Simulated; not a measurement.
# CaSe: B_T against temperature, fitted and tested on a withheld row

The database entry behind the starting cell differs from later determinations by our own check (0.1 to 0.3 % short, probably kX units), so it need not match the best structure at ambient conditions.

System: CaSe, 1 Ca and 1 Se in the cell, space group Fm-3m. Cell as run: a = 4.095, b = 4.095, c = 4.095 Å, angles 60.0, 60.0, 60.0°, 2 atoms. From the study “Quasi-harmonic thermodynamics of CaSe (Fm-3m)”.

Method: DFT LDA, scalar-relativistic, plane waves, PAW. Settings shared by all rows: cutoff 487.2 eV, 8×8×8 k-mesh, fixed occupations, menu sort level, 2×2×2 q-mesh. The program's warnings: thermal expansion settings.

Quasi-harmonic; a, b, c are the run's own cell vectors.

The table, with one value held back:

| temperature (K) | B_T (GPa) |
| --- | --- |
| 0 | 56.47 |
| 50 | 56.41 |
| 100 | 56.02 |
| 150 | 55.51 |
| 200 | 54.96 |
| 250 | 54.40 |
| 298.15 | 53.84 |
| 300 | 53.82 |
| 350 | ? |
| 400 | 52.65 |
| 450 | 52.05 |
| 500 | 51.44 |
| 550 | 50.83 |
| 600 | 50.21 |
| 650 | 49.58 |
| 700 | 48.95 |
| 750 | 48.30 |
| 800 | 47.65 |

**Question.** What B_T should the row at temperature = 350 K hold? Fit a suitable law to the other rows.

**Law.** Once most modes are excited, both the growth of the volume and the vibrations' own part of the curvature go almost in proportion to T, so B_T is close to a straight line. Only rows from 300 K up are used. In symbols, B_T = c0 + c1 τ, τ = T/100 K, with B_T in GPa.

**Fit.** Least squares on 10 rows: the means are 5.7 for τ and 50.548 for the value; the sums about the means are Sxx = 23.1 and Sxy = -28.556. So c1 = Sxy/Sxx = -1.2362 and c0 = 50.548 − c1 × 5.7 = 57.5943.

| temperature (K) | τ | computed | fit | computed − fit |
| --- | --- | --- | --- | --- |
| 300 | 3 | 53.82 | 53.886 | -0.066 |
| 400 | 4 | 52.65 | 52.649 | 0.001 |
| 450 | 4.5 | 52.05 | 52.031 | 0.019 |
| 500 | 5 | 51.44 | 51.413 | 0.027 |
| 550 | 5.5 | 50.83 | 50.795 | 0.035 |
| 600 | 6 | 50.21 | 50.177 | 0.033 |
| 650 | 6.5 | 49.58 | 49.559 | 0.021 |
| 700 | 7 | 48.95 | 48.941 | 0.009 |
| 750 | 7.5 | 48.30 | 48.323 | -0.023 |
| 800 | 8 | 47.65 | 47.705 | -0.055 |

The modulus falls by 1.24 GPa for each 100 K, 2.3 % of its value at 300 K.

**Prediction.** At temperature = 350 K, τ = 3.5, so the law predicts 53.268 GPa. The computed value is 53.24 GPa, 0.028 below the prediction (0.1 % of it). The row lies between fitted rows, so this is an interpolation. The miss is about equal to the rms residual of the fit, 0.034.

Cost of the run (DFPT phonons and thermal expansion, LDA, CaSe, 2 atoms, k-mesh 8×8×8, cutoff 487.2 eV, q-mesh 2×2×2): 89 s of wall time on 4 threads of Intel Xeon Platinum 8375C at 2.90GHz (Ice Lake), shared host.

[Hosts, paths, dates, database ids (printed as entryN), source tags and the programs' standing remarks are cut or masked in the printed files.]

[A step with changed settings may run another functional than the one named; its input shows which.]

[Pressures of single members of a volume series are the stress at the run's cutoff; with an incomplete basis they can lie off −dE/dV of the same runs, and they are not shown converged.]
